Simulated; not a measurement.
# Meshes and cutoff for the phonons of KCl (Pm-3m), part 2 of 2

Aim: how dense must the meshes and how high the cutoff be for the phonons of KCl (Pm-3m)?

DFT LDA, scalar-relativistic, plane waves, PAW; PAW set soft_1.

So far. Step 11 (Another k mesh, q mesh 2×2×2): The highest optical mode at the zone centre (no LO-TO term) is 136.1 cm⁻¹, +0.0 cm⁻¹ against the base run. Step 12 (Another k mesh, k-mesh 12×12×12, q mesh 2×2×2): The highest optical mode at the zone centre (no LO-TO term) is 136.1 cm⁻¹, +0.0 cm⁻¹ against the base run. The relaxed cell has a = 3.636 Å (conventional setting).

## (13) Side by side (continued)

The runs together. Table of phonon density of states by wavenumber; read off at these points; values in 1/cm⁻¹/cell:

```tsv
wavenumber (cm⁻¹)	6×6×6	8×8×8	12×12×12
1.0	0	0	0
7.0	8.0e-5	8.0e-5	8.0e-5
13.0	3.9e-4	3.9e-4	3.9e-4
19.0	8.6e-4	8.6e-4	8.6e-4
25.0	0.00173	0.00173	0.00173
29.0	0.00243	0.00243	0.00243
35.0	0.00364	0.00364	0.00364
41.0	0.00516	0.00516	0.00517
47.0	0.00716	0.00716	0.00716
53.0	0.00963	0.00963	0.00963
59.0	0.0127	0.0127	0.0127
65.0	0.0166	0.0166	0.0166
71.0	0.0217	0.0217	0.0217
77.0	0.0296	0.0296	0.0296
81.0	0.0454	0.0453	0.0453
87.0	0.0435	0.0434	0.0434
93.0	0.0453	0.0452	0.0452
99.0	0.0493	0.0493	0.0493
105.0	0.0578	0.0578	0.0578
111.0	0.0663	0.0663	0.0663
115.0	0.0794	0.0794	0.0794
117.0	0.0699	0.0699	0.0699
121.0	0.0815	0.0813	0.0813
123.0	0.0808	0.0809	0.0810
129.0	0.0569	0.0570	0.0570
135.0	0.0578	0.0578	0.0578
139.0	0.0326	0.0327	0.0327
145.0	0.0311	0.0311	0.0311
151.0	0.0424	0.0421	0.0421
157.0	0.0660	0.0661	0.0662
163.0	0.0630	0.0630	0.0630
167.0	0.0716	0.0716	0.0717
169.0	0.0325	0.0329	0.0328
175.0	0.0173	0.0172	0.0172
181.0	0.0129	0.0129	0.0129
187.0	0.0101	0.0101	0.0101
191.0	0.00883	0.00882	0.00882
197.0	0.0071	0.00709	0.00709
203.0	0.00545	0.00546	0.00547
209.0	0.00353	0.00356	0.00357
215.0	0	0	0
```

The runs together, line C_V. The C_V, 6×6×6 = 8×8×8 = 12×12×12 by temperature:

```tsv
temperature (K)	C_V, 6×6×6 = 8×8×8 = 12×12×12 (J/mol-atom/K)
0	0
50	10.3
100	19.2
150	22.1
200	23.3
250	23.9
300	24.2
350	24.4
400	24.5
450	24.6
500	24.7
550	24.7
600	24.7
650	24.8
700	24.8
750	24.8
800	24.8
850	24.8
900	24.9
950	24.9
1000	24.9
```

## (14) Another cutoff, cutoff 170 eV, q mesh 2×2×2

The cutoff is set to 170 eV on a small fixed q mesh.

The input, input.yaml:

```yaml
crystal:
  lattice:
    - [3.6364136643, 0.0, 0.0]
    - [0.0, 3.6364136643, 0.0]
    - [0.0, 0.0, 3.6364136643]
  atoms:
    - { symbol: K, position: [0.0, 0.0, 0.0] }
    - { symbol: Cl, position: [0.5, 0.5, 0.5] }
kpoints:
  mp_grid: { grid: [8, 8, 8] }
hamiltonian:
  xc: lda
  pseudopotentials: { kind: paw, paw: { folder: soft_1 }, xc_functional: pbe }
scf:
  occupations: { method: fixed }
output:
  eigenvalues: true
phonons:
  method: dfpt
  qmesh: [2, 2, 2]
  temperatures: { t_max: 1000, t_step: 50 }
  qpath:
    path:
      - [[0.0, 0.0, 0.0], [0.0, 0.5, 0.0], [0.5, 0.5, 0.0], [0.0, 0.0, 0.0], [0.5, 0.5, 0.5], [0.0, 0.5, 0.0]]
      - [[0.5, 0.5, 0.5], [0.5, 0.5, 0.0]]
    npoints: 10
basis:
  ecutwfc: 170
```

Run with:

```
> dft run input.yaml --threads 4 --pin off --max-ram 10240MiB --backend cpu --events-out ev --progress --plain --runs-dir out
```

Run time: 5.5 s. Hardware: 4 threads of Arm Neoverse V2, shared host; peak memory 0.36 GiB; 18 s of CPU time.

The run finished; it serves as a test, and its numbers are not taken as the result.

## (15) Another cutoff, cutoff 230 eV, q mesh 2×2×2

The cutoff is set to 230 eV on a small fixed q mesh.

Edit input.yaml of step 14 so:

```diff
@@ -27,2 +27,2 @@
 basis:
-  ecutwfc: 170
+  ecutwfc: 230
```

Wall time 7.3 s (4 threads); peak memory 0.4 GiB; 25 s of CPU time.

The run finished; it serves as a test, and its numbers are not taken as the result.

## (16) Another cutoff, cutoff 290 eV, q mesh 2×2×2

The cutoff is set to 290 eV on a small fixed q mesh.

Edit input.yaml of step 15 so:

```diff
@@ -27,2 +27,2 @@
 basis:
-  ecutwfc: 230
+  ecutwfc: 290
```

Wall time 9.3 s (4 threads); peak memory 0.42 GiB; 34 s of CPU time.

The run finished; it serves as a test, and its numbers are not taken as the result.

## (17) Another cutoff, cutoff 360 eV, q mesh 2×2×2

The cutoff is set to 360 eV on a small fixed q mesh.

Edit input.yaml of step 16 so:

```diff
@@ -27,2 +27,2 @@
 basis:
-  ecutwfc: 290
+  ecutwfc: 360
```

The job ended after 11 s (4 threads; peak memory 0.46 GiB).

The highest optical mode at the zone centre (no LO-TO term) is 136.2 cm⁻¹, +0.1 cm⁻¹ against the base run.

## (18) Another cutoff, cutoff 550 eV, q mesh 2×2×2

The cutoff is set to 550 eV on a small fixed q mesh.

Edit input.yaml of step 17 so:

```diff
@@ -27,2 +27,2 @@
 basis:
-  ecutwfc: 360
+  ecutwfc: 550
```

Wall time 22 s (4 threads); peak memory 0.52 GiB.

The highest optical mode at the zone centre (no LO-TO term) is 136.1 cm⁻¹, +0.0 cm⁻¹ against the base run.

## (19) Outcome

```yaml
mean_frequency_q_mesh_2x2x2: 123 cm⁻¹
mean_frequency_q_mesh_3x3x3: 123 cm⁻¹
mean_frequency_q_mesh_6x6x6: 123 cm⁻¹
highest_optical_mode_at_the_zone_centre_no_lo_to_term_k_mesh_2x2x2: 108 cm⁻¹
highest_optical_mode_at_the_zone_centre_no_lo_to_term_k_mesh_4x4x4: 136 cm⁻¹
highest_optical_mode_at_the_zone_centre_no_lo_to_term_k_mesh_6x6x6: 136 cm⁻¹
highest_optical_mode_at_the_zone_centre_no_lo_to_term_k_mesh_8x8x8: 136 cm⁻¹
highest_optical_mode_at_the_zone_centre_no_lo_to_term_k_mesh_12x12x12: 136 cm⁻¹
highest_optical_mode_at_the_zone_centre_no_lo_to_term_cutoff_170_ev: 175 cm⁻¹
highest_optical_mode_at_the_zone_centre_no_lo_to_term_cutoff_230_ev: 131 cm⁻¹
highest_optical_mode_at_the_zone_centre_no_lo_to_term_cutoff_290_ev: 137 cm⁻¹
highest_optical_mode_at_the_zone_centre_no_lo_to_term_cutoff_360_ev: 136 cm⁻¹
highest_optical_mode_at_the_zone_centre_no_lo_to_term_cutoff_550_ev: 136 cm⁻¹
```

What this shows: Over the whole q mesh series, coarse runs included, the mean frequency runs from 122.6 to 123.4 cm⁻¹; from 2×2×2 on it stays within 0.8 cm⁻¹ of the finest run (6×6×6), against a tolerance of 1.2. The k mesh changes along this series too, so part of the change is its. Over the whole k mesh series, coarse runs included, the lowest mode on the q mesh (acoustic modes at Γ apart) runs from -86.6 to 80.1 cm⁻¹; from 6×6×6 on all solved modes stay within 0.1 cm⁻¹ of the finest run (12×12×12), against a tolerance of 1.8. Over the whole cutoff series, coarse runs included, the lowest mode on the q mesh (acoustic modes at Γ apart) runs from 75.7 to 111.9 cm⁻¹; from 290 eV on all solved modes stay within 0.9 cm⁻¹ of the finest run (550 eV), against a tolerance of 1.8. All runs share the cell relaxed at the base settings, which is not exactly at rest under another k mesh or cutoff. The PAW files were made for PBE and serve the other functionals too. These are harmonic frequencies at zero temperature: anharmonic shifts, linewidths and thermal expansion are left out.

[Logs are printed without paths, hosts, clocks, repeated set-up lines and the standing remarks that a program may print on its own settings, such as how far it seeks lower states.]

[Hosts, paths, dates, database ids (printed as entryN), source tags and the programs' standing remarks are cut or masked in the printed files.]
